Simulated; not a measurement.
```xyz
2
Lattice="-1.651 1.651 2.139 1.651 -1.651 2.139 1.651 1.651 -2.139" Properties=species:S:1:pos:R:3 pbc="T T T" subject="H (I4/mmm, 2 atoms in the cell): from the cell to its phonons" method="DFT PBEsol+D4, scalar-relativistic, plane waves, PAW" program="unnamed code" settings_of_one_run="cutoff 420 eV, 8×8×8 k-mesh, 4×4×4 q-mesh, fixed occupations" cost="2 runs, 75 s in all on 4 threads of Arm Neoverse N1, shared host (the runs of this entry)" notes="The program’s warnings: rigid motions above zero and vibrations at or below zero. In the phonons the program treats the change of the C6 weights of the dispersion term with coordination only in part. These are harmonic frequencies at zero temperature: anharmonic shifts, linewidths and thermal expansion are left out." space_group_within_0p01_a="I4/mmm" volume_per_atom="11.7 Å³" gap_on_the_k_mesh="8.65 eV" highest_optical_mode_at_the_zone_centre_no_lo_to_term="4215 cm⁻¹" top_of_the_zone_centre_spectrum_with_the_field="4215 cm⁻¹" lowest_optical_zone_centre_mode="172 cm⁻¹" mean_high_frequency_dielectric_constant="1.57" mean_static_dielectric_constant="1.57" largest_born_charge_third_of_the_trace="0 e" lowest_mode_on_the_q_mesh_acoustic_modes_at_gamma_apart="-151 cm⁻¹" highest_frequency_on_the_path_or_at_a_solved_wavevector="4240 cm⁻¹" imaginary_modes_on_the_4x4x4_q_mesh="yes"
H     0.000    0.000    3.899
H     0.000    0.000    0.380
```

[Logs are printed without paths, hosts, clocks, repeated set-up lines and the standing remarks that a program may print on its own settings, such as how far it seeks lower states.]

[Hosts, paths, dates, database ids (printed as entryN), source tags and the programs' standing remarks are cut or masked in the printed files.]
